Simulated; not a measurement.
# V_B-C_P (−2) in a 54-atom cell of BP (F-43m), part 2 of 2

Wanted: the geometry of V_B-C_P at charge −2 in BP (F-43m), and the states that it brings. We take a cell of 54 host atoms with 1 site emptied and C put on another atom's site.

Plane-wave PAW DFT, r2SCAN; relaxation and single points of a defect supercell at fixed charge in a uniform background.

So far: The structure; Geometry, r2SCAN.

In doubt: warnings of the run leave room for a lower electronic state (step 3), so energies may not be the lowest and differences between runs may mislead.

### 3. Single point on the relaxed structure

Level of this step: plane-wave PAW DFT, r2SCAN; single point of a charged defect supercell on the structure relaxed with r2SCAN; PAW set soft_1.

This run also reports how far each state near the gap is spread.

The input, qm2.point/input.yaml:

```yaml
crystal:
  checkpoint: "../qm2.relax.run"
  host: checkpoint
total_charge: -2
basis:
  ecutwfc: 500
  xc_grid: 2
hamiltonian:
  xc: r2scan
  pseudopotentials: { kind: paw, paw: { folder: soft_1 } }
kpoints:
  mp_grid: { grid: [2, 2, 2], shift: [0.5, 0.5, 0.5] }
scf:
  occupations: { method: fixed }
  max_iter: 100
output:
  forces: true
  eigenvalues: true
  charged_corrections:
    epsilon: 9.31
    static_epsilon: 9.42
    defect_position: [0.625, 0.291667, 0.625]
  eigenstates: { localisation: true }
  populations: true
checkpoint:
  read: "../qm2.relax.run"
  write: "../qm2.point.run"
  compress: false
  write_wavefunctions: false
  write_every: 100000
```

On the command line:

```bash
> dft run input.yaml --threads 4 --pin off --max-ram 7536MiB --backend cpu --events-out ev --progress --plain --runs-dir out
```

Numbers of over 12 decimals in the logs are rounded to 6 here.

Log:

```text
[...]
crystal.checkpoint: the structure is that of <dir>, a `relax` run, at its step 10: its result, under r2scan at a charge of -2 e; 53 atoms read, 0 with a starting moment; crystal.structure_sha256 for this input is
[...]
Crystal: 53 atoms, lattice volume = 630.129 Å³
Basis set: ecut = 500 eV, 16049 PW (Γ), exchange–correlation on 144×144×144 points (8 copies of the dense FFT grid, shifted against one another)
Bands: 160, of which v1, the nominal top of the filled ones, is band 107 counted from 1 (106 counted from 0)
Symmetry: 1 space group operations
[...]
k-points: 4 of 8 (time reversal used)
[...]
Stability of the state it starts from, as read at its close in the unpolarized treatment: read negative (Ritz values of 1 − χ₀K, real part plus size of imaginary part, from -110 to -44, by its mixing steps under no symmetry). [...]
[...]
SCF iter   1: F=—  HF=-24061.736560 eV  |F-HF|=—  |Δ(HF+E_count)|=         —  Δρ=2.42e-6  dr2=9.47e-8  dr2_τ=7.30e-10  ethr=1.41e-10  ⟨swp⟩=3.0  Hψ=1495  notcnv=0
[...]
SCF iter   3: F=-24061.736560 eV  HF=-24061.736560 eV  |F-HF|=2.29e-10  |Δ(HF+E_count)|=   2.43e-7  Δρ=1.49e-7  dr2=3.07e-10  dr2_τ=2.42e-12  ethr=4.43e-11  ⟨swp⟩=3.0  Hψ=1767  notcnv=0
SCF 1 converged in 3 iterations: F = -24061.736560 eV  dr2 = 3.07e-10
[...]
Following the negative reading down, search 1: the free energy F (with its fill's electron-count term) along its direction. At the converged state itself: F - F(close) = +2.547e-11 eV
  point 1 (+, 4.0e-4 eV away): F - F(close) = +9.379e-2 eV
  point 2 (-, 4.0e-4 eV away): F - F(close) = +1.042e-1 eV
The result is that of the SCF whose close was followed: no lower state was reached; 0 iterations were spent on what was left
SCF converged after 3 iterations
Free energy (F): -24061.736560 eV
[...]
Internal energy: -24061.736560 eV  (E = F + TS)
E sigma→0 (E₀):  -24061.736560 eV
Fermi energy:    9.898338 eV
[...]
--- Forces (eV/Å), atoms counted from 1 ---
  atom   1  B     -0.00015871    -0.00013888     0.00016310
  atom   2  P      0.00003295    -0.00194103     0.00016181
  [... 3 atoms left out ...]
  atom   6  P      0.00082149     0.00001332     0.00173055
  [... 15 atoms left out ...]
  atom  22  C     -0.00275650    -0.00033472     0.00399832
  [... 1 atom left out ...]
  atom  24  P      0.00035266    -0.00195933    -0.00075460
  [... 1 atom left out ...]
  atom  26  P     -0.00043395     0.00027361     0.00036591
  [... 1 atom left out ...]
  atom  28  P     -0.00063016    -0.00079728    -0.00197294
  atom  29  B      0.00145792    -0.00143595    -0.00206187
  [... 6 atoms left out ...]
  atom  36  P     -0.00050052     0.00026968     0.00111265
  [... 3 atoms left out ...]
  atom  40  P     -0.00076257    -0.00185537    -0.00107025
  atom  41  B      0.00017643     0.00077637    -0.00095440
  [... 3 atoms left out ...]
  atom  45  B      0.00192881     0.00153825    -0.00099555
  [... 8 atoms left out ...]
  max |Σ_I F_I| component: 4.59e-3 eV/Å
--- Charged-cell corrections in eV (Makov–Payne, q = -2.000 e, ε = 9.310 of the electrons, 9.420 with the ions) ---
[...]
E_corr1          = +1.042146  (monopole, q²α_M/2εL)
  F Makov-Payne    = n/a  (the rows are of the electrons' constant alone; dft place-levels tells what screens the charge)
[...]
--- Band table (eV) ---
[...]
[... further k-points left out ...]
--- Löwdin populations: 53 sites ---
  site symbol       q [e]
     0      B      3.6493
     1      P      4.3184
  [... 3 atoms left out ...]
     5      P      4.3772
  [... 15 atoms left out ...]
    21      C      4.2118
  [... 1 atom left out ...]
    23      P      4.6314
  [... 1 atom left out ...]
    25      P      4.3756
  [... 1 atom left out ...]
    27      P      4.7052
    28      B      3.4049
  [... 6 atoms left out ...]
    35      P      4.3772
  [... 3 atoms left out ...]
    39      P      4.7028
    40      B      3.4050
  [... 3 atoms left out ...]
    44      B      3.4035
  [... 8 atoms left out ...]
  spilling = 0.008464 (of n_electrons = 214.000000)
```

Run time: 1.8 min. Hardware: 4 threads of Arm Neoverse V2, shared host; peak memory 2.6 GiB.

From eigenstates.tsv, first k-point; energies on the run's zero. The participation number counts the atoms that a state is spread over, of 53; bands count from 0.

```tsv
spin	band	energy (eV)	occupation	participation	largest share on	share
both	101	7.536	2.00	44.5	P46	0.03
both	102	7.625	2.00	44.3	C22	0.05
both	103	8.311	2.00	44.3	B33	0.04
both	104	8.314	2.00	44.2	B19	0.04
both	105	9.453	2.00	6.9	C22	0.36
both	106	9.898	2.00	7.7	P28	0.25
both	107	9.903	0.00	8.3	P24	0.30
both	108	10.770	0.00	50.3	P18	0.03
both	109	10.776	0.00	50.0	P8	0.03
both	110	10.827	0.00	47.7	P14	0.04
both	111	11.081	0.00	45.2	P42	0.03
```

Valence electrons by atom (Löwdin), nearest atoms first, with the excess over far atoms of the same element, which can also hold differences between inequivalent host sites (the log counts sites from 0):

```tsv
atom	distance from the centre (Å)	electrons	excess
C22	1.42	4.212	-
B29	2.27	3.405	-0.244
B41	2.27	3.405	-0.244
B45	2.28	3.403	-0.246
P24	2.45	4.631	0.310
P28	2.45	4.705	0.383
P40	2.45	4.703	0.381
P6	3.30	4.377	0.055
```

From the caveats of place-levels on the r2SCAN run of this state at a 2×2×2 shifted mesh, each cut to its opening words:

- charge −2: how wide its charge is, is not read beside other atoms or cores, and a band state would take no correction
- charge −2: the far atoms show a dipole or second moment of the defect's charge, for which the correction takes or leaves out 0.374 eV: further moments aren't read, and [...]
- charge −2: flagged: negative dielectric reading
- charge −2: filled levels lie above empty ones at the fixed electron count

### 4. Results

```json
{
  "charge": "−2",
  "total moment": "none, the run has no spin polarisation",
  "energy over the lowest state of this charge, uncorrected": "0.19 eV",
  "energy gained in the first finished relaxation of this state as set up": "3.53 eV, from the randomly displaced start",
  "largest displacement from the ideal sites": "0.44 Å",
  "atoms nearest to the centre": "C 1.42, B 2.27, B 2.27, B 2.28, P 2.45, P 2.45, P 2.45 Å",
  "states at the filling edge": "highest filled above lowest empty"
}
```

In words: At charge −2 the cell relaxes by 3.53 eV from its start (a figure that depends in part on that start) in its first finished relaxation; after the last one (r2SCAN) atoms stand up to 0.44 Å from the ideal sites. place-levels (r2SCAN) holds charge −2 at 2 μB (lowest) and 0 μB (0.18 eV over the lowest), and puts (−1/−2) at 1.49 eV (no change of the lowest state) and (−2/−3) at 1.41 eV (with band filling) (no change of the lowest state) above the valence top, with a gap of 1.41 eV. Another run of this charge, with another spin or start, lies 0.19 eV lower under r2SCAN at a 2×2×2 shifted mesh, a margin that sampling or further relaxation can turn. The energy fell by 3.534 eV from the randomly displaced start; against the sites as typed, C22 ends farthest off, by 0.44 Å, once the mean shift is taken out. Under r2SCAN at a 2×2×2 shifted mesh, the highest filled level lies above the lowest empty one, over k-points or spin channels, which fixed occupations don't describe. Limits: r2SCAN makes the gap too small and tends to spread out bound carriers.

[Logs are printed without paths, hosts, clocks, repeated set-up lines and the standing remarks that a program may print on its own settings, such as how far it seeks lower states.]

[Hosts, paths, dates, database ids (printed as entryN), source tags and the programs' standing remarks are cut or masked in the printed files.]

[A defect's name tells the site on which it was built; relaxed atoms can leave that site.]

[For some hosts the program warned that the k-mesh of the response run may be too coarse for force constants and the static dielectric constant; such warnings are not shown here.]
